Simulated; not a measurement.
## Magnetic state of FeGe from several starts: cost of one run

PBEsol; plane-wave spin-polarised DFT, collinear, default PAW files, self-consistent single point. The cell holds 6 atoms.

Input file input.yaml:

```yaml
crystal:
  lattice:
    - [4.9976023358, 0.0, 0.0]
    - [-2.4988011679, 4.3280505808, 0.0]
    - [0.0, 0.0, 4.11576135]
  atoms:
    - { symbol: Fe, position: [0.5, 0.0, 0.0], spin: 2.8 }
    - { symbol: Fe, position: [0.5, 0.5, 0.0], spin: 2.8 }
    - { symbol: Fe, position: [0.0, 0.5, 0.0], spin: -2.8 }
    - { symbol: Ge, position: [0.0, 0.0, 0.0] }
    - { symbol: Ge, position: [0.33333333, 0.66666667, 0.5] }
    - { symbol: Ge, position: [0.66666667, 0.33333333, 0.5] }
magnetization:
  spin_polarized: true
kpoints:
  mp_grid: { grid: [8, 8, 8] }
hamiltonian:
  xc: pbesol
scf:
  occupations: { method: fermi_dirac, width: 0.15 }
  lower_state_search: "off"
checkpoint:
  write: ground.run
  compress: false
  write_wavefunctions: false
  write_every: 100000
```

Run with:

```bash
> dft run input.yaml --threads 4 --pin off --max-ram 8192MiB --backend cpu --events-out ev --progress --plain --runs-dir out
```

The cutoff in use is 420 eV. For reference, a run of the same kind (6 atoms, 50 k-points, 61 bands, 1,699 plane waves and two spins; 24 SCF cycles) took 21 s and 0.69 GiB on the same hardware.

**Question.** How long does this run take on 4 threads of Arm Neoverse V1, shared host, and how much memory does it need?

A cutoff of 420 eV is a sphere of radius 10.5 Å⁻¹, so a cell of 89 Å³ holds about V·G³/6π² = 1,740 plane waves. Symmetry cuts the 8×8×8 mesh from 512 to 105 points. The run has 105 k-points, 61 bands, 1,699 plane waves and two spins. Taking the work of a cycle as k-points × spins × bands × plane waves, that is 2.1 times the reference, or 45 s at the reference's 24 cycles. The run needed 66 SCF cycles, which makes it about 2.1 min. One copy of the wavefunctions takes 0.32 GiB at 16 bytes a coefficient, against 0.15 GiB in the reference; grids, projectors and work arrays come on top. Measured: about 4.4 min, with a peak of 3.4 GiB. The run took longer than this simple count says.

[Logs and program files are shortened in this print: banners, set-up blocks, solver, clock and traceback lines can be left out without a mark of their own.]

[Logs are printed without paths, hosts, clocks, repeated set-up lines and the standing remarks that a program may print on its own settings, such as how far it seeks lower states.]

[Hosts, paths, dates, database ids (printed as entryN), source tags and the programs' standing remarks are cut or masked in the printed files.]

[Where a cell is said to come from a database of computed structures, the database is the Materials Project.]
